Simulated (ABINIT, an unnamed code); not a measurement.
# Excitons of CsBH4 (F-43m): kernels and approximations, part 3 of 3

Aim: the absorption spectrum of CsBH4 (F-43m) with electron-hole interaction, and what each part of the kernel does.

ABINIT 10.8.3.22 (patched build) and the unnamed code; LDA and many-body steps on it, plane waves. Known limits of the many-body steps: not at the basis limit; no spin-orbit coupling; coarse k mesh; bindings not settled in the k mesh.

So far. Step 7 (Beyond Tamm-Dancoff): The lowest state lies at 6.310 eV, 1.656 eV under the direct gap. Step 9 (Dielectric constant by perturbation theory): The field response gives a mean ε∞ of 2.41, which the model screening below takes as its input.

## 11. Empty states on the mesh, 4×4×4 mesh, 26 bands

This step: DFT, LDA, plane waves, norm-conserving pseudopotentials.

run.abi reads:

```
acell 3*1.0 Angstrom
rprim 
  0.000000000000 3.665985860000 3.665985860000
  3.665985860000 0.000000000000 3.665985860000
  3.665985860000 3.665985860000 0.000000000000
ntypat 3
znucl 55 5 1
natom 6
typat 1 2 3 3 3 3
xred 
  0.000000000000 0.000000000000 0.000000000000
  0.500000000000 0.500000000000 0.500000000000
  0.596621622500 0.596621622500 0.596621622500
  0.210135132500 0.596621622500 0.596621622500
  0.596621622500 0.596621622500 0.210135132500
  0.596621622500 0.210135132500 0.596621622500
pp_dirpath "pseudos"
pseudos "Cs.upf, B.upf, H.upf"
ecut 34
ngkpt 4 4 4
nshiftk 1
shiftk 0.11 0.21 0.31
kptopt 3
chksymbreak 0
iscf -2
irdden 1
istwfk *1
nband 26
nbdbuf 4
tolwfr 1e-09
nstep 60
prtvol 0
indata_prefix "in"
outdata_prefix "out"
tmpdata_prefix "tmp"
```

Started as:

```bash
$ abinit run.abi > log
```

Numbers of over 12 decimals in the logs are rounded to 6 here.

Output:

```text
.Version 10.8.3.22 of ABINIT. v10.8.2 released Aug 2026.

 Symmetries : space group F-4 3 m (#216); Bravais cF (face-center cubic)
[... echo of the input left out ...]
== DATASET  1 ==================================================================
-   mpi_nproc: 1, omp_nthreads: -1 (-1 if OMP is not activated)

--- !DatasetInfo
iteration_state: {dtset: 1, }
dimensions: {natom: 6, nkpt: 64, mband: 26, nsppol: 1, nspinor: 1, nspden: 1, mpw: 6320, }
cutoff_energies: {ecut:  34.0, pawecutdg:  -1.0, }
[...]
0.14069    0.17284    0.17720    0.17832    0.22286    0.22489    0.27858    0.42577
   0.42798    0.43605    0.47558    0.48305    0.48502    0.52086    0.52227    0.52505
   0.52702    0.53724
 prteigrs : prtvol=0 or 1, do not print more k-points.

== END DATASET(S) ==============================================================
================================================================================

 -outvars: echo values of variables after computation  --------
            nband          26
             nkpt          64
          spgroup         216
 [... the other variables as echoed above ...]

 Calculation completed.
```

Numbers from this step:

```
gap                                                           : 5.327 eV
k of the valence top                                          : -0.4725, 0.0525, -0.4225
k of the conduction bottom                                    : 0.0275, -0.4475, -0.4225
least direct gap                                              : 5.329 eV
k points computed                                             : 64
lowest point of the top converged band, above the valence top : 14.17 eV
```

On this mesh the gap is 5.327 eV.

## 12. Denser, shifted k mesh (4×4×4)

This step: Bethe-Salpeter equation on LDA with a scissors shift, plane waves, norm-conserving pseudopotentials.

Changes to run.abi since step 11:

```diff
@@ -24,10 +24,23 @@
 chksymbreak 0
-iscf -2
+istwfk *1
+occopt 1
+irdwfk 1
+optdriver 99
+bs_calctype 1
+mbpt_sciss 2.669 eV
+bs_loband 5
+nband 15
+bs_exchange_term 1
+bs_coulomb_term 21
+bs_coupling 0
+bs_algorithm 2
+bs_freq_mesh 0 14 0.1 eV
+zcut 0.15 eV
+ecuteps 3
+ecutwfn 17
+inclvkb 2
+mdf_epsinf 2.41
 irdden 1
-istwfk *1
-nband 26
-nbdbuf 4
-tolwfr 1e-09
-nstep 60
-prtvol 0
+bs_haydock_niter 300
+bs_haydock_tol -0.02 0
 indata_prefix "in"
```

Started as:

```bash
$ abinit run.abi > log
```

Output:

```text
.Version 10.8.3.22 of ABINIT. v10.8.2 released Aug 2026.

 Symmetries : space group F-4 3 m (#216); Bravais cF (face-center cubic)
[... echo of the input left out ...]
== DATASET  1 ==================================================================
-   mpi_nproc: 1, omp_nthreads: -1 (-1 if OMP is not activated)

--- !DatasetInfo
iteration_state: {dtset: 1, }
dimensions: {natom: 6, nkpt: 64, mband: 15, nsppol: 1, nspinor: 1, nspden: 1, mpw: 2238, }
cutoff_energies: {ecut:  17.0, pawecutdg:  -1.0, }
[...]
0.1000   2.0150   0.0005   1.7631   0.0002   1.9484   0.0004
   0.2000   2.0155   0.0010   1.7633   0.0004   1.9488   0.0008
[...]
0.8000   2.0256   0.0041   1.7674   0.0016   1.9569   0.0033
   0.9000   2.0285   0.0046   1.7685   0.0018   1.9592   0.0037

== END DATASET(S) ==============================================================
================================================================================

 -outvars: echo values of variables after computation  --------
           etotal      0.0000000000E+00
            nband          15
             nkpt          64
          spgroup         216
 [... the other variables as echoed above ...]

 Calculation completed.
```

Numbers from this step:

- direct gap of the transition levels: 7.997 eV
- transitions in the window: 1792
- Coulomb term of one mesh cell: 0.9200 eV

## 13. The runs together

| run | mesh | transitions | broadening (eV) | direct gap (eV) | lowest state (eV) | binding (eV) | mesh cell's term (eV) | tallest peak (eV) | height |
| --- | --- | --- | --- | --- | --- | --- | --- | --- | --- |
| excitons | 2×2×2 | 224 | 0.15 | 7.966 | 6.310 | 1.656 | 1.884 | 9.00 | 4.96 |
| triplet (no exchange term) | 2×2×2 | 144 | 0.15 | 7.966 | 6.207 | 1.759 | 1.884 | - | - |
| beyond Tamm-Dancoff | 2×2×2 | 144 | 0.15 | 7.966 | 6.310 | 1.656 | 1.884 | 9.00 | 4.66 |
| RPA with local fields (no direct term) | 2×2×2 | 224 | 0.15 | 7.966 | - | - | - | 12.80 | 7.06 |
| model screening | 2×2×2 | 224 | 0.15 | 7.966 | - | - | 1.840 | 9.00 | 4.51 |
| denser, shifted k mesh (4×4×4) | 4×4×4 | 1792 | 0.15 | 7.997 | - | - | 0.920 | 7.00 | 4.73 |

## 14. Outcome

```json
{"excitons": "lowest state 6.310 eV (not settled in the k mesh)", "triplet (no exchange term)": "lowest state 6.207 eV (not settled in the k mesh)", "beyond Tamm-Dancoff": "lowest state 6.310 eV (not settled in the k mesh)", "RPA with local fields (no direct term)": "tallest peak 12.8 eV", "model screening": "tallest peak 9.0 eV", "denser, shifted k mesh (4×4×4)": "tallest peak 7.0 eV"}
```

On the 2×2×2 mesh the lowest exciton lies at 6.310 eV, 1.656 eV below the direct gap; one cell of the mesh carries a screened Coulomb term of 1.88 eV, so this binding is not shown settled. Triplet (no exchange term), against «excitons (2×2×2)»: the lowest state moves by −0.103 eV (keys changed: bs_loband, nband, bs_exchange_term and bs_freq_mesh). Triplets are dark. Beyond Tamm-Dancoff, against «excitons (2×2×2)»: the lowest state stays within 0.01 eV (keys changed: bs_loband, nband, bs_coupling and bs_freq_mesh). RPA with local fields (no direct term), against «excitons (2×2×2)»: the tallest peak goes from 9.00 eV to 12.80 eV (keys changed: bs_coulomb_term, bs_algorithm, bs_haydock_niter and bs_haydock_tol). Model screening, against «excitons (2×2×2)»: the tallest peak stays (keys changed: bs_coulomb_term, bs_algorithm, irdscr, mdf_epsinf, irdden, bs_haydock_niter and bs_haydock_tol). Denser, shifted k mesh (4×4×4), against «model screening (2×2×2)»: the tallest peak goes from 9.00 eV to 7.00 eV (keys changed: ngkpt, shiftk, kptopt and ecuteps). For «beyond Tamm-Dancoff» the program prints the energy to 0.01 eV alone, so further digits and smaller shifts mean nothing. A rigid shift treats all transitions alike. In the G0W0 table the openings from the upper filled bands to the empty bands at the same k run from +2.67 to +2.97 eV (median +2.92), where the shift is +2.67 eV, so peaks stand off by such differences. Lines within a few meV of each other can be one level split by numerical noise, or distinct levels. Screening is static and electronic alone, and only transitions inside the band window count. The 2×2×2 mesh is coarse for this cell, which bears on the long-range parts of exchange and screening. The many-body steps are scalar-relativistic: spin-orbit coupling is not in them.

[Paths, hosts, dates, memory and timing lines, banners, echoed tables and standing remarks are left out of the program output.]

[Logs are printed without paths, hosts, clocks, repeated set-up lines and the standing remarks that a program may print on its own settings, such as how far it seeks lower states.]

[Runs of the session that timed out or met a known fault of the program may be left out.]

[Hosts, paths, dates, database ids (printed as entryN), source tags and the programs' standing remarks are cut or masked in the printed files.]

[G0W0 gaps are taken among the corrected bands and points alone; a level outside them can change the order at an edge.]

[Where the unnamed code stands beside ABINIT at settings called matched, ABINIT's density can come from a denser mesh and the files from another edition; pairs whose starting gaps differed by over 0.03 eV were left out, so agreement reads better than it is.]
